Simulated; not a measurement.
# ZnSe (Stilleite, F-43m) under uniaxial strain along [001], part 2 of 3

Wanted: the shifts of the zone-centre modes of ZnSe (Stilleite, F-43m) with strain.

DFT LDA, scalar-relativistic, plane waves, PAW; PAW set soft_1.

So far. Step 3 (Tight relaxation): The forces vanish by symmetry and the pressure is -0.002 GPa, within the tolerances set. The cell now holds 21.57 Å³/atom.

### 4. Modes at rest

The modes at rest are the reference of the series, and the response to a field gives the dielectric tensor and the Born charges.

Input file input.yaml:

```yaml
crystal:
  lattice:
    - [0.0, 2.7836754256, 2.7836754256]
    - [2.7836754256, 0.0, 2.7836754256]
    - [2.7836754256, 2.7836754256, 0.0]
  atoms:
    - { symbol: Zn, position: [0.0, 0.0, 0.0] }
    - { symbol: Se, position: [0.75, 0.75, 0.75] }
kpoints:
  mp_grid: { grid: [12, 12, 12] }
hamiltonian:
  xc: lda
  pseudopotentials: { kind: paw, paw: { folder: soft_1 }, xc_functional: pbe }
scf:
  occupations: { method: fixed }
output:
  eigenvalues: true
phonons:
  method: dfpt
  dielectric: true
  rigid_motions: translations
```

The run is started by

```console
> dft run input.yaml --threads 4 --pin off --max-ram 10240MiB --backend cpu --events-out ev --progress --plain --runs-dir out
```

Numbers of over 12 decimals in the logs are rounded to 6 here.

The log of the run:

```text
[...]
Crystal: 2 atoms, lattice volume = 43.141 Å³
Basis set: ecut = 420 eV, 869 PW (Γ), exchange–correlation on 54×54×54 points (8 copies of the dense FFT grid, shifted against one another)
Bands: 18, of which v1, the nominal top of the filled ones, is band 14 counted from 1 (13 counted from 0)
Symmetry: 24 space group operations
k-points: 280 of 1728 (irreducible under 4 space group operations, time reversal used)
[...]
SCF iter   1: F=—  HF=-8631.206151 eV  |F-HF|=—  |Δ(HF+E_count)|=         —  Δρ=5.96e-2  dr2=9.82e-1  ethr=3.10e-3  ⟨swp⟩=4.3  Hψ=24221  notcnv=0  defer=445
[...]
SCF iter  10: F=-8630.861499 eV  HF=-8630.861499 eV  |F-HF|=3.64e-12  |Δ(HF+E_count)|=  6.18e-11  Δρ=5.99e-8  dr2=5.15e-13  ethr=1.00e-12  ⟨swp⟩=8.0  Hψ=31766  notcnv=0
SCF 1 converged in 10 iterations: F = -8630.861499 eV  dr2 = 5.15e-13
[...]
NSCF: frozen V_eff on 1 k-points
DFPT response loops at Γ: preconditioner auto → none (the input reference at scf.mixing.eps_inf says where Resta's filter doesn't serve); β = 0.50; Broyden in place of MSR1
── the response to a field inside a basis, on 14×14×14 k-points: an SCF that follows is theirs, and a resumed run solves both again ──
Bands: 15, of which v1, the nominal top of the filled ones, is band 14 counted from 1 (13 counted from 0)
k-points: 280
[...]
Eigensolver: Dense (280 Hₖ)
SCF iter   1: F=—  HF=-8630.860051 eV  |F-HF|=—  |Δ(HF+E_count)|=         —  Δρ=1.40e-4  dr2=2.66e-6  ethr=1.00e-1
[...]
SCF iter   4: F=-8630.860049 eV  HF=-8630.860049 eV  |F-HF|=1.92e-8  |Δ(HF+E_count)|=   1.64e-6  Δρ=1.12e-5  dr2=2.84e-8  ethr=9.51e-9
SCF 1 converged in 4 iterations: F = -8630.860049 eV  dr2 = 2.84e-8
[...]
WARN: field response: ε∞ stands inside a basis, on 14×14×14 points; the force constants stand on the 12×12×12 k-mesh, whose period is 12.18 times the interband length at k = (0.0000, 0.0000, 0.0000), direct gap 1.247 eV, under 14: take them and everything formed from them as unconverged, and compare with a denser kpoints.mp_grid
SCF converged after 10 iterations
Free energy (F): -8630.861499 eV
[...]
Internal energy: -8630.861499 eV  (E = F + TS)
E sigma→0 (E₀):  -8630.861499 eV
Fermi energy:    6.957139 eV
[...]
--- Band table (eV; the first three rows and the last of 280) ---
  k-point 0: bands = [... 10 lower, 0.5018, 6.9571, 6.9571, 6.9571, 8.2039, 12.6539, 12.6539, 12.6539]
  k-point 1: bands = [... 10 lower, 0.5009, 6.1518, 6.8776, 6.8776, 8.8493, 12.5880, 12.7854, 12.7854]
  k-point 2: bands = [... 10 lower, 0.4996, 4.9175, 6.6758, 6.6758, 9.4944, 12.7575, 13.0855, 13.0855]
  k-point 279: bands = [... 10 lower, 0.8476, 1.9404, 3.9327, 3.9994, 12.3058, 12.6434, 13.8858, 14.5188]
--- Phonons (Γ-DFPT): 2 representative perturbations + reference, on 280 of 1728 k-points (Σ response iterations 7) ---
  k mesh reduced under 4 symmetry operations, with k and −k counted as one. Each operation leaves every solved perturbation unchanged. A smaller set is not considered because the run solves the response to a homogeneous field
  ASR residual: 4.223e-5 → 0.000e0 eV/Å²; symmetrization residual: 4.508e-6 eV/Å²
  ASR residual per site (eV/Å²): 2.48e-5 4.22e-5
  Γ frequencies (cm⁻¹): 0.00 0.00 0.00 217.80 217.80 217.80
  ε∞ (high-frequency dielectric tensor):
        7.507269     0.000000     0.000000
        0.000000     7.507269     0.000000
        0.000000     0.000000     7.507269
  ε⁰ (static dielectric tensor: ions relaxed, cell fixed):
       10.112545     0.000000     0.000000
        0.000000    10.112545    -0.000000
        0.000000    -0.000000    10.112545
  ε⁰ − ε∞ (ionic part):
        2.605276     0.000000    -0.000000
        0.000000     2.605276    -0.000000
       -0.000000    -0.000000     2.605276
  softest optical mode at Γ: 217.80 cm⁻¹; the repairs (sum rule, projections) moved no ω² at Γ by more than (0.51 cm⁻¹)²
  Born effective charges Z* (e; rows j = field, columns β = displacement):
    site 0:
         1.96861    0.00000   -0.00000
         0.00000    1.96861   -0.00000
         0.00000   -0.00000    1.96861
    site 1:
        -1.96861   -0.00000    0.00000
        -0.00000   -1.96861    0.00000
        -0.00000    0.00000   -1.96861
  Z* charge neutrality: 3.259e-4 e pre-enforcement
  solved inside a basis spanned on kpoints, on 14×14×14 k-points transformed towards the longest dipole: ε∞ is read to err by 2.0e-2, Z* by 1.7e-2 e (field_mesh: kpoints solves on kpoints); Z* is corrected for what the basis lacks
  optical modes at Γ without the LO–TO term, one row a degenerate level:
      ω (cm⁻¹)  modes    IR ((D/Å)²/amu)
        217.80      3             7.4991
  optical modes at Γ + LO–TO along q̂ = [1.0000, 0.0000, 0.0000]:
      ω (cm⁻¹)  modes    IR ((D/Å)²/amu)
        217.80      2             4.9994
        252.78      1             2.4997
  optical modes at Γ + LO–TO along q̂ = [0.0000, 1.0000, 0.0000]:
      ω (cm⁻¹)  modes    IR ((D/Å)²/amu)
        217.80      2             4.9994
        252.78      1             2.4997
  optical modes at Γ + LO–TO along q̂ = [0.0000, 0.0000, 1.0000]:
      ω (cm⁻¹)  modes    IR ((D/Å)²/amu)
        217.80      2             4.9994
        252.78      1             2.4997
```

Wall time 64 s (4 threads of Arm Neoverse V1, shared host); peak memory 1.3 GiB; 4 min of CPU time.

In the SCF lines HF is the Harris–Foulkes energy and dr2 the Hartree energy of the density residual, in eV; the loop may stop once dr2 is under the threshold and the program's other checks hold. Hψ counts applications of the Hamiltonian.

This step gave:

- sum-rule residual before enforcement: 4.22e-5 eV/Å²
- miss of the charge sum rule: 3.26e-4 e
- estimated error of the dielectric tensor: 0.02001
- estimated error of the Born charges: 0.01683 e
- point group: -43m
- highest optical mode at the zone centre (no LO-TO term): 217.8 cm⁻¹
- lowest optical zone-centre mode: 217.8 cm⁻¹
- mean high-frequency dielectric constant: 7.507
- largest Born charge (third of the trace): 1.969 e
- mean static dielectric constant: 10.11
- top of the zone-centre spectrum with the field: 252.8 cm⁻¹

Without the LO-TO term. Patterns of degenerate modes are one choice out of their space. Modes at Γ, with each element's share of the kinetic energy:

```tsv
mode	frequency (cm⁻¹)	symmetry	Zn %	Se %
1	0.0	acoustic	45	55
2	0.0	acoustic	45	55
3	0.0	acoustic	45	55
4	217.8	T2	55	45
5	217.8	T2	55	45
6	217.8	T2	55	45
```

Displacements in mode 6 (217.8 cm⁻¹), the largest set to 1:
```
Zn1  0.00  1.00  0.00
Se2  0.00 -0.83  0.00
```

Optical modes at the zone centre, without and with the macroscopic field of the longitudinal modes; each column is sorted by frequency, so a row need not hold one and the same mode. Modes with and without the field, by row:

```tsv
rank among optical modes	no field (cm⁻¹)	q along (1, 0, 0) (cm⁻¹)
1	217.8	217.8
2	217.8	217.8
3	217.8	252.8
```

Born charge (rows field, columns displacement) (e), principal values of the symmetric part by kind of site:

```tsv
atom	atoms with these values	low	middle	high	mean
Zn1	1	1.97	1.97	1.97	1.97
Se2	1	-1.97	-1.97	-1.97	-1.97
```

In full for Zn1:

```
1.97 0.00 0.00
0.00 1.97 0.00
0.00 0.00 1.97
```

High-frequency dielectric tensor:

```
7.51 0.00 0.00
0.00 7.51 0.00
0.00 0.00 7.51
```

Static dielectric tensor (ions relaxed, fixed cell):

```
10.11  0.00  0.00
 0.00 10.11  0.00
 0.00  0.00 10.11
```

Transverse modes. Infrared lines, with heights relative to the strongest:

```tsv
position (cm⁻¹)	label	relative intensity
218	T2	100
```

Before it was imposed, the acoustic sum rule was missed by 4.2e-5 eV/Å² and the charge sum rule by 3.3e-4 e. Small misses are needed for a sound result but don't prove that mesh and cutoff are converged. The lowest optical mode is real, 218 cm⁻¹.

The log warns of the k mesh: “the force constants stand on the 12×12×12 k-mesh, whose period is 12.18 times the interband length at k = (0.0000, 0.0000, 0.0000), direct gap 1.247 eV, under 14: take them and everything formed from them as unconverged”. So the frequencies of this run count as unconverged too.

### 5. A member of the series: uniaxial strain of +4 % along [001]

The cell takes a uniaxial strain of +4 % along [001]. The strained length and the angles are held, while the rest of the cell and the atoms relax.

input.yaml, the sections that differ from step 4:

```yaml
crystal:
  lattice:
    - [0.0, 2.7531163743, 2.8950224428]
    - [2.7531163743, 0.0, 2.8950224428]
    - [2.7531163743, 2.7531163743, 0.0]
  atoms:
    - { symbol: Zn, position: [0.0, 0.0, 0.0] }
    - { symbol: Se, position: [0.75, 0.75, 0.75] }
  conventional_axes: [[-1, 1, 1], [1, -1, 1], [1, 1, -1]]
scf:
  occupations: { method: gaussian, width: 0.02 }
output:
  forces: true
  stress: true
  eigenvalues: true
relax:
  adjacent_minimum: "off"
  f_tol: 0.001
  max_steps: 60
  cell: { stress_tol: 0.01, fix: [c, angles] }
# kpoints, hamiltonian: as in step 4
# phonons: removed
```

The log of the run:

```text
[...]
Crystal: 2 atoms, lattice volume = 43.887 Å³
Basis set: ecut = 420 eV, 901 PW (Γ)
Bands: 18, of which v1, the nominal top of the filled ones, is band 14 counted from 1 (13 counted from 0)
Symmetry: 8 space group operations
[...]
k-points: 163 of 1728 (time reversal used)
[...]
k-point 162: bands = [... 10 lower, 0.5374, 1.5852, 4.6628, 4.6628, 9.7196, 10.4826, 17.2571, 18.2188]
--- Relaxed structure (3 steps of the walk, 3 accepted, 1 SCFs on fresh bases) ---
[...]
cell:  # Å, volume = 43.5773 Å³
    - [0, 2.743400, 2.8950224428]
    - [2.743400, 0, 2.8950224428]
    - [2.743400, 2.743400, 0]
  atoms:
    - { symbol: Zn, position: [0, 0, 0] }
    - { symbol: Se, position: [0.750000, 0.750000, 0.750000] }
[key lines of the parts left out:]
SCF converged after 6 iterations
Free energy (F): -8630.849597 eV
Fermi energy:    7.446087 eV
P = ⅓ Tr σ = -0.7686 GPa (-7.686 kbar)
```

Elapsed: 16 s, on 4 threads; peak memory 0.47 GiB; 61 s of CPU time.

Step by step:

```tsv
step	energy less that of the first step (eV)	largest force component (eV/Å)	pressure (GPa)	volume (Å³)
1	0.0000	0.0000	-1.24	43.89
2	-0.0005	0.0000	-0.89	43.66
3	-0.0006	0.0000	-0.77	43.58
4*	-0.0005	0.0000	-0.77	43.58
```

Relaxation steps marked * repeat the geometry before them on a plane-wave basis chosen anew for their cell, so energy and pressure can jump there.

Forces are held to the 8 operations that the run works with; a distortion that breaks them can't arise in this run.

```tsv
conventional cell, symmetrised	before	after	change
a (Å)	3.893	3.880	-0.4 %
b (Å)	3.893	3.880	-0.4 %
c (Å)	5.790	5.790	+0.0 %
volume (Å³/atom)	21.94	21.79	-0.7 %
```

The relaxed structure:

```xyz
2
Lattice="0.0000 2.7434 2.8950 2.7434 0.0000 2.8950 2.7434 2.7434 0.0000" Properties=species:S:1:pos:R:3 pbc="T T T"
Zn    0.0000    0.0000    0.0000
Se    4.1151    4.1151    4.3425
```

This step gave:

```yaml
pressure: -0.7686 GPa
gap_on_the_k_mesh: 1.118 eV
volume_per_atom: 21.79 Å³
```

The forces vanish by symmetry.

### 6. Zone-centre modes of the member: uniaxial strain of +4 % along [001]

The zone-centre modes follow for uniaxial strain of +4 % along [001], with the response to a field.

input.yaml, the sections that differ from step 5:

```yaml
crystal:
  lattice:
    - [0.0, 2.7434002654, 2.8950224428]
    - [2.7434002654, 0.0, 2.8950224428]
    - [2.7434002654, 2.7434002654, 0.0]
  atoms:
    - { symbol: Zn, position: [0.0, 0.0, 0.0] }
    - { symbol: Se, position: [0.75, 0.75, 0.75] }
scf:
  occupations: { method: fixed }
output:
  eigenvalues: true
phonons:
  method: dfpt
  dielectric: true
  rigid_motions: translations
# kpoints, hamiltonian: as in step 5
# relax: removed
```

The log of the run:

```text
[...]
Crystal: 2 atoms, lattice volume = 43.577 Å³
Basis set: ecut = 420 eV, 885 PW (Γ), exchange–correlation on 54×54×54 points (8 copies of the dense FFT grid, shifted against one another)
Bands: 18, of which v1, the nominal top of the filled ones, is band 14 counted from 1 (13 counted from 0)
Symmetry: 8 space group operations
k-points: 868 of 1728 (irreducible under 1 space group operation, time reversal used)
[...]
SCF iter   1: F=—  HF=-8631.196739 eV  |F-HF|=—  |Δ(HF+E_count)|=         —  Δρ=5.95e-2  dr2=9.89e-1  ethr=3.10e-3  ⟨swp⟩=4.2  Hψ=74634  notcnv=0  defer=1377
[...]
SCF iter  10: F=-8630.849598 eV  HF=-8630.849598 eV  |F-HF|=0.00e0  |Δ(HF+E_count)|=  4.18e-11  Δρ=5.86e-8  dr2=4.98e-13  ethr=1.00e-12  ⟨swp⟩=8.0  Hψ=99121  notcnv=0
SCF 1 converged in 10 iterations: F = -8630.849598 eV  dr2 = 4.98e-13
[...]
Bands: 15, of which v1, the nominal top of the filled ones, is band 14 counted from 1 (13 counted from 0)
k-points: 735
[...]
Eigensolver: Dense (735 Hₖ)
SCF iter   1: F=—  HF=-8630.848711 eV  |F-HF|=—  |Δ(HF+E_count)|=         —  Δρ=1.36e-4  dr2=2.57e-6  ethr=1.00e-1
[...]
SCF iter   4: F=-8630.848710 eV  HF=-8630.848710 eV  |F-HF|=1.55e-8  |Δ(HF+E_count)|=   1.85e-6  Δρ=1.07e-5  dr2=2.52e-8  ethr=9.20e-9
SCF 1 converged in 4 iterations: F = -8630.848710 eV  dr2 = 2.52e-8
[...]
SCF converged after 10 iterations
Free energy (F): -8630.849598 eV
[...]
Internal energy: -8630.849598 eV  (E = F + TS)
E sigma→0 (E₀):  -8630.849598 eV
Fermi energy:    6.887029 eV
[...]
--- Band table (eV; the first three rows and the last of 868) ---
  k-point 0: bands = [... 10 lower, 0.3968, 6.6560, 6.8870, 6.8870, 8.0049, 12.5273, 12.5273, 12.5479]
  k-point 1: bands = [... 10 lower, 0.3953, 5.9930, 6.6583, 6.8174, 8.6578, 12.4251, 12.6615, 12.6950]
  k-point 2: bands = [... 10 lower, 0.3922, 4.7813, 6.4331, 6.6404, 9.3085, 12.5162, 12.9849, 13.0089]
  k-point 867: bands = [... 10 lower, 0.5626, 1.2500, 5.7042, 6.0483, 9.2025, 12.9412, 13.3387, 15.2856]
[...]
k mesh reduced under 1 symmetry operation, with k and −k counted as one. Each operation leaves every solved perturbation unchanged. A smaller set is not considered because the run solves the response to a homogeneous field
  ASR residual: 6.819e-5 → 0.000e0 eV/Å²; symmetrization residual: 6.615e-6 eV/Å²
  ASR residual per site (eV/Å²): 6.82e-5 5.00e-5
  Γ frequencies (cm⁻¹): 0.00 0.00 0.00 211.75 211.75 216.12
  ε∞ (high-frequency dielectric tensor):
        7.521072    -0.000000     0.000000
       -0.000000     7.521072     0.000000
        0.000000     0.000000     7.710645
  ε⁰ (static dielectric tensor: ions relaxed, cell fixed):
       10.159338    -0.000000     0.000000
       -0.000000    10.159338     0.000000
        0.000000     0.000000    10.700190
  ε⁰ − ε∞ (ionic part):
        2.638266    -0.000000     0.000000
       -0.000000     2.638266    -0.000000
        0.000000    -0.000000     2.989545
[...]
Born effective charges Z* (e; rows j = field, columns β = displacement):
    site 0:
         1.93574    0.00000    0.00000
         0.00000    1.93574   -0.00000
         0.00000    0.00000    2.10312
    site 1:
        -1.93574    0.00000   -0.00000
         0.00000   -1.93574    0.00000
         0.00000    0.00000   -2.10312
  Z* charge neutrality: 1.201e-3 e pre-enforcement
[...]
optical modes at Γ without the LO–TO term, one row a degenerate level:
      ω (cm⁻¹)  modes    IR ((D/Å)²/amu)
        211.75      2             4.8339
        216.12      1             2.8530
  optical modes at Γ + LO–TO along q̂ = [1.0000, 0.0000, 0.0000]:
      ω (cm⁻¹)  modes    IR ((D/Å)²/amu)
        211.75      1             2.4169
        216.12      1             2.8530
        246.10      1             2.4169
  optical modes at Γ + LO–TO along q̂ = [0.0000, 1.0000, 0.0000]:
      ω (cm⁻¹)  modes    IR ((D/Å)²/amu)
        211.75      1             2.4169
        216.12      1             2.8530
        246.10      1             2.4169
  optical modes at Γ + LO–TO along q̂ = [0.0000, 0.0000, 1.0000]:
      ω (cm⁻¹)  modes    IR ((D/Å)²/amu)
        211.75      2             4.8339
        254.59      1             2.8530
```

It took 3.6 min on 4 threads; peak memory 3.3 GiB.

This step gave:

```yaml
sum_rule_residual_before_enforcement: 6.82e-5 eV/Å²
miss_of_the_charge_sum_rule: 0.001201 e
estimated_error_of_the_dielectric_tensor: 0.02050
estimated_error_of_the_born_charges: 0.01771 e
point_group: -42m
highest_optical_mode_at_the_zone_centre_no_lo_to_term: 216.1 cm⁻¹
lowest_optical_zone_centre_mode: 211.8 cm⁻¹
mean_high_frequency_dielectric_constant: 7.584
largest_born_charge_third_of_the_trace: 1.992 e
mean_static_dielectric_constant: 10.34
top_of_the_zone_centre_spectrum_with_the_field: 254.6 cm⁻¹
```

Without the LO-TO term. Patterns of degenerate modes are one choice out of their space. The modes at Γ (shares of kinetic energy by element, %):

```tsv
mode	frequency (cm⁻¹)	symmetry	Zn %	Se %
1	0.0	acoustic	45	55
2	0.0	acoustic	45	55
3	0.0	acoustic	45	55
4	211.8	E	55	45
5	211.8	E	55	45
6	216.1	B2	55	45
```

Transverse modes. Lines of the infrared spectrum (strongest = 100):

```tsv
position (cm⁻¹)	label	relative intensity
212	E	100
216	B2	59
```

Without the LO-TO term the lowest optical mode is real, 212 cm⁻¹, and the highest lies at 216.1 cm⁻¹.

The log warns of the k mesh: “the force constants stand on the 12×12×12 k-mesh, whose period is 11.52 times the interband length at k = (0.0000, 0.0000, 0.0000), direct gap 1.118 eV, under 14: take them and everything formed from them as unconverged”. So the frequencies of this run count as unconverged too.

### 7. Relaxation of a member: uniaxial strain of -4 % along [001]

The cell takes a uniaxial strain of -4 % along [001]. The strained length and the angles are held, while the rest of the cell and the atoms relax.

input.yaml, the sections that differ from step 6:

```yaml
crystal:
  lattice:
    - [0.0, 2.815929299, 2.6723284084]
    - [2.815929299, 0.0, 2.6723284084]
    - [2.815929299, 2.815929299, 0.0]
  atoms:
    - { symbol: Zn, position: [0.0, 0.0, 0.0] }
    - { symbol: Se, position: [0.75, 0.75, 0.75] }
  conventional_axes: [[-1, 1, 1], [1, -1, 1], [1, 1, -1]]
scf:
  occupations: { method: gaussian, width: 0.02 }
output:
  forces: true
  stress: true
  eigenvalues: true
relax:
  adjacent_minimum: "off"
  f_tol: 0.001
  max_steps: 60
  cell: { stress_tol: 0.01, fix: [c, angles] }
# kpoints, hamiltonian: as in step 6
# phonons: removed
```

The log of the run:

```text
[...]
Crystal: 2 atoms, lattice volume = 42.380 Å³
Basis set: ecut = 420 eV, 845 PW (Γ)
Bands: 18, of which v1, the nominal top of the filled ones, is band 14 counted from 1 (13 counted from 0)
Symmetry: 8 space group operations
[...]
k-points: 163 of 1728 (time reversal used)
[...]
k-point 162: bands = [... 10 lower, 0.8648, 2.2259, 4.4540, 4.4540, 9.6003, 10.0467, 18.4135, 18.5802]
--- Relaxed structure (3 steps of the walk, 3 accepted, 1 SCFs on fresh bases) ---
[...]
cell:  # Å, volume = 42.7166 Å³
    - [0, 2.827082, 2.6723284084]
    - [2.827082, 0, 2.6723284084]
    - [2.827082, 2.827082, 0]
  atoms:
    - { symbol: Zn, position: [0, 0, 0] }
    - { symbol: Se, position: [0.75, 0.75, 0.750000] }
[key lines of the parts left out:]
SCF converged after 6 iterations
Free energy (F): -8630.850552 eV
Fermi energy:    7.799129 eV
P = ⅓ Tr σ = 0.6430 GPa (6.430 kbar)
```

It took 15 s on 4 threads; peak memory 0.46 GiB.

Relaxation path:

```tsv
step	energy less that of the first step (eV)	largest force component (eV/Å)	pressure (GPa)	volume (Å³)
1	0.0000	0.0000	1.25	42.38
2	-0.0006	0.0000	0.83	42.61
3	-0.0006	0.0000	0.64	42.72
4*	-0.0007	0.0000	0.64	42.72
```

Relaxation steps marked * repeat the geometry before them on a plane-wave basis chosen anew for their cell, so energy and pressure can jump there.

Forces are held to the 8 operations that the run works with; a distortion that breaks them can't arise in this run.

```tsv
conventional cell, symmetrised	before	after	change
a (Å)	3.982	3.998	+0.4 %
b (Å)	3.982	3.998	+0.4 %
c (Å)	5.345	5.345	-0.0 %
volume (Å³/atom)	21.19	21.36	+0.8 %
```

Final coordinates:

```xyz
2
Lattice="0.0000 2.8271 2.6723 2.8271 0.0000 2.6723 2.8271 2.8271 0.0000" Properties=species:S:1:pos:R:3 pbc="T T T"
Zn    0.0000    0.0000    0.0000
Se    4.2406    4.2406    4.0085
```

This step gave:

```yaml
pressure: 0.6430 GPa
gap_on_the_k_mesh: 1.149 eV
volume_per_atom: 21.36 Å³
```

The forces vanish by symmetry.

[end of part 2 of 3]

[Logs are printed without paths, hosts, clocks, repeated set-up lines and the standing remarks that a program may print on its own settings, such as how far it seeks lower states.]

[Hosts, paths, dates, database ids (printed as entryN), source tags and the programs' standing remarks are cut or masked in the printed files.]
